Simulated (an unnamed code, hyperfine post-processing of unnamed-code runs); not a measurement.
# 7Li NMR of paramagnetic LiCrSi2O6, part 2 of 2

Aim: the shifts that the unpaired electrons of Cr give to the NMR lines of 7Li, 29Si and 17O in LiCrSi2O6 at 320 K.

DFT, PBEsol+U, plane-wave PAW, default files, collinear spin, scalar-relativistic.

So far. Step 2 (Saturated spin state): Spin density in the ab plane of the conventional cell at fractional z = 0.239, with atoms of Cr and Si and Li within 0.2 Å of it.

### Step 3. One ion reversed at a time

Above the ordering point the moments are not free: their couplings set the Weiss constant, which scales every shift. Reversing one ion measures these couplings, and shows at once how much of each shift that ion sends.

Input file input.yaml:

```yaml
crystal:
  lattice:
    - [4.785, -4.291, 0.0]
    - [4.785, 4.291, 0.0]
    - [-1.8173050265, 0.0, 4.9446159043]
  atoms:
    - { symbol: Cr, position: [0.9091733524, 0.0908266476, 0.25], spin: -2.4 }
    - { symbol: Cr, position: [0.0908266476, 0.9091733524, 0.75], spin: 2.4 }
    - { symbol: Si, position: [0.3910605165, 0.206321578, 0.2614453303] }
    - { symbol: Si, position: [0.793678422, 0.6089394835, 0.2385546697] }
    - { symbol: Si, position: [0.6089394835, 0.793678422, 0.7385546697] }
    - { symbol: Si, position: [0.206321578, 0.3910605165, 0.7614453303] }
    - { symbol: O, position: [0.3631813555, 0.3549223507, 0.0459061119] }
    - { symbol: O, position: [0.6450776493, 0.6368186445, 0.4540938881] }
    - { symbol: O, position: [0.6368186445, 0.6450776493, 0.9540938881] }
    - { symbol: O, position: [0.3549223507, 0.3631813555, 0.5459061119] }
    - { symbol: O, position: [0.631551811, 0.1050367323, 0.332714152] }
    - { symbol: O, position: [0.8949632677, 0.368448189, 0.167285848] }
    - { symbol: O, position: [0.368448189, 0.8949632677, 0.667285848] }
    - { symbol: O, position: [0.1050367323, 0.631551811, 0.832714152] }
    - { symbol: O, position: [0.2007118395, 0.0290651353, 0.1470082494] }
    - { symbol: O, position: [0.9709348647, 0.7992881605, 0.3529917506] }
    - { symbol: O, position: [0.7992881605, 0.9709348647, 0.8529917506] }
    - { symbol: O, position: [0.0290651353, 0.2007118395, 0.6470082494] }
    - { symbol: Li, position: [0.2605619732, 0.7394380268, 0.25] }
    - { symbol: Li, position: [0.7394380268, 0.2605619732, 0.75] }
magnetization:
  spin_polarized: true
kpoints:
  mp_grid: { grid: [4, 4, 4] }
scf:
  lower_state_search: "off"
  occupations: { method: fermi_dirac, width: 0.02 }
hamiltonian:
  xc: pbesol
  hubbard: [{ species: Cr, l: d, u_eff: 3.7 }]
output:
  efg:
    contact_densities: true
    quadrupole_moments_barn: { Cr: -0.15, O: -0.02558, Li: -0.0401 }
  forces: false
```

Command:

```bash
dft run input.yaml --threads 8 --pin off --max-ram 16384MiB --backend cpu --events-out ev --progress --plain --runs-dir out
```

What it wrote:

```text
[a pick of lines, long numbers rounded; other set-up, energy and force rows are left out]
[...]
atom   1  Cr V_zz =    +0.938856   η = 0.2682   by run symmetry: allowed   C_q = -3.4052 MHz
[...]
atom   2  Cr V_zz =    +0.938856   η = 0.2682   by run symmetry: allowed   C_q = -3.4052 MHz
[...]
atom   3  Si V_zz =    -2.495204   η = 0.3196   by run symmetry: allowed
[...]
atom   4  Si V_zz =    -2.495204   η = 0.3196   by run symmetry: allowed
[...]
atom   5  Si V_zz =    -2.495203   η = 0.3196   by run symmetry: allowed
[...]
atom   6  Si V_zz =    -2.495203   η = 0.3196   by run symmetry: allowed
[...]
atom   7  O  V_zz =    +8.361803   η = 0.1368   by run symmetry: allowed   C_q = -5.1720 MHz
[...]
atom   8  O  V_zz =    +8.361803   η = 0.1368   by run symmetry: allowed   C_q = -5.1720 MHz
[...]
atom   9  O  V_zz =    +8.361803   η = 0.1368   by run symmetry: allowed   C_q = -5.1720 MHz
[...]
atom  10  O  V_zz =    +8.361803   η = 0.1368   by run symmetry: allowed   C_q = -5.1720 MHz
[...]
atom  11  O  V_zz =    +7.034635   η = 0.2090   by run symmetry: allowed   C_q = -4.3511 MHz
[...]
atom  12  O  V_zz =    +7.034635   η = 0.2090   by run symmetry: allowed   C_q = -4.3511 MHz
[...]
atom  13  O  V_zz =    +7.034635   η = 0.2090   by run symmetry: allowed   C_q = -4.3511 MHz
[...]
atom  14  O  V_zz =    +7.034635   η = 0.2090   by run symmetry: allowed   C_q = -4.3511 MHz
[...]
atom  15  O  V_zz =    -5.707480   η = 0.7495   by run symmetry: allowed   C_q = +3.5302 MHz
[...]
atom  16  O  V_zz =    -5.707480   η = 0.7495   by run symmetry: allowed   C_q = +3.5302 MHz
[...]
atom  17  O  V_zz =    -5.707480   η = 0.7495   by run symmetry: allowed   C_q = +3.5302 MHz
[...]
atom  18  O  V_zz =    -5.707480   η = 0.7495   by run symmetry: allowed   C_q = +3.5302 MHz
[...]
atom  19  Li V_zz =    -0.117093   η = 0.2965   by run symmetry: allowed   C_q = +0.1135 MHz
[...]
atom  20  Li V_zz =    -0.117093   η = 0.2965   by run symmetry: allowed   C_q = +0.1135 MHz
[...]
Occupation matrices written to <dir>
```

It took 20 s on 8 threads of Arm Neoverse V1, shared host; peak memory 1.5 GiB; 2.5 min of CPU time.

The parallel state has -16336.6946 eV at zero smearing. Each flip reverses one ion with all its periodic images. It gives an energy and, by half the change of the contact field, the share of that set of ions in each shift at 320 K (ppm; atoms of one site can get unlike shares):

| atom reversed | energy (eV) | change (meV) | Li | Si | O(1) | O(2) | O(3) |
| --- | --- | --- | --- | --- | --- | --- | --- |
| Cr1 | -16336.6919 | 2.7 | 122 / 468 | 1800 / 2890 | 368 / 600 | -4860 / 325 | -3350 / -2290 |

In mean-field theory Θ = ΔE (S + 1) / (6 S k_B): Θ = 9 K. Couplings between an ion and its own images are missing, but in this cell they lie beyond the nearest magnetic neighbours. Θ = 0 is used for the shifts.

### Step 4. The ladder of functionals

Spin transfer to the ligands hangs on how far the functional delocalises the open shell, so other levels show how much the fields depend on it.

Contact fields (T) with all moments parallel; times on 8 threads of Arm Neoverse V1, shared host.

| level | moment (μB) | time | Li | Si | O(1) | O(2) | O(3) |
| --- | --- | --- | --- | --- | --- | --- | --- |
| PBEsol +U Cr 3.7 eV | 6.00 | 13 s | 0.169 | 1.34 | 0.277 | -1.30 | -1.61 |
| LDA +U Cr 2.5 eV | 6.00 | 15 s | 0.193 | 1.44 | 0.305 | -1.26 | -1.63 |
| PBEsol +U Cr 4.5 eV | 6.00 | 12 s | 0.162 | 1.26 | 0.260 | -1.45 | -1.77 |

### Step 5. Shifts at temperature

The shift is δ = B · g μB (S + 1) / (3 k_B (T − Θ)) with g = 2; at 320 K and Θ = 0 K one tesla gives 3499 ppm. The anisotropy is a sum over point dipoles on the Cr ions, scaled alike; on atoms bound to Cr, spin in their own p shell adds an anisotropy that this leaves out.

| site | nucleus | δ_iso (ppm) | reduced anisotropy (ppm) | asymmetry |
| --- | --- | --- | --- | --- |
| Li | 7Li | 590 | -827 | 0.04 |
| Si | 29Si | 4700 | 912 | 0.45 |
| O(1) | 17O | 968 | -424 | 0.71 |
| O(2) | 17O | -4540 | 2860 | 0.24 |
| O(3) | 17O | -5640 | -2450 | 0.50 |

The reduced anisotropy is δ_zz − δ_iso, with zz the principal value farthest from δ_iso. The Weiss constant adds its own doubt: exchange couplings from semilocal functionals with a U can miss even their sign, and a Θ lower by 100 K would lower every shift by 24 %.

7Li MAS at 9.4 T (155.6 MHz), 40 kHz, 320 K; contact and dipolar shift alone, no orbital or quadrupolar part; lines under 1.5 % of the strongest are left out. NMR lines, with heights relative to the strongest:

| position (ppm) | label | intensity |
| --- | --- | --- |
| -438.4 | Li -4 | 3.3 |
| -181.2 | Li -3 | 11 |
| 75.9 | Li -2 | 39 |
| 333.0 | Li -1 | 31 |
| 590.2 | Li centre | 69 |
| 847.3 | Li +1 | 100 |
| 1104.5 | Li +2 | 23 |
| 1361.6 | Li +3 | 2.9 |

29Si MAS at 9.4 T (79.6 MHz), 40 kHz, 320 K; contact and dipolar shift alone, no orbital or quadrupolar part; lines under 1.5 % of the strongest are left out. NMR lines, with heights relative to the strongest:

| position (ppm) | label | intensity |
| --- | --- | --- |
| 3690.2 | Si -2 | 3.5 |
| 4192.9 | Si -1 | 33 |
| 4695.6 | Si centre | 100 |
| 5198.2 | Si +1 | 22 |
| 5700.9 | Si +2 | 8.3 |

### Step 6. Summary of results

```json
{
 "spin of Cr": "1.50",
 "Weiss constant, mean field (rough, not used)": "9 K",
 "7Li contact shift at 320 K, Θ = 0 K": "590 ppm",
 "29Si contact shift at 320 K, Θ = 0 K": "4700 ppm",
 "17O contact shift at 320 K, Θ = 0 K": "968, -4540, -5640 ppm"
}
```

**Reading.** At 320 K the Cr moments shift 7Li on Li by 590 ppm, 29Si on Si by 4700 ppm, 17O on O(1) by 968 ppm, 17O on O(2) by -4540 ppm and 17O on O(3) by -5640 ppm, scaled with a pure Curie law. No measured Weiss constant is at hand, and the one from single flips is too rough to scale with, so the shifts are given for a pure Curie law; each 30 K of Θ would move them by about 9 %. The calculated Θ of 9 K would multiply them by 1.03. Over the levels shown that keep the moment, the field at Li runs from 0.162 T (PBEsol +U Cr 4.5 eV) to 0.193 T (LDA +U Cr 2.5 eV). 1 further run of this session (trial settings, or flips that did not finish) is not shown. All this holds only well above the ordering temperature and the strongest exchange, neither of which is computed. The orbital (chemical) shift and the pseudocontact shift from g anisotropy are not included. For anions bound to the magnetic ion the point-dipole anisotropy lacks the spin in their own p orbitals, and their lines are broad and relax fast. The dipole sum is for a spherical crystallite; bulk susceptibility, which broadens real lines, and quadrupolar couplings are left out.

[Logs are printed without paths, hosts, clocks, repeated set-up lines and the standing remarks that a program may print on its own settings, such as how far it seeks lower states.]

[Hosts, paths, dates, database ids (printed as entryN), source tags and the programs' standing remarks are cut or masked in the printed files.]
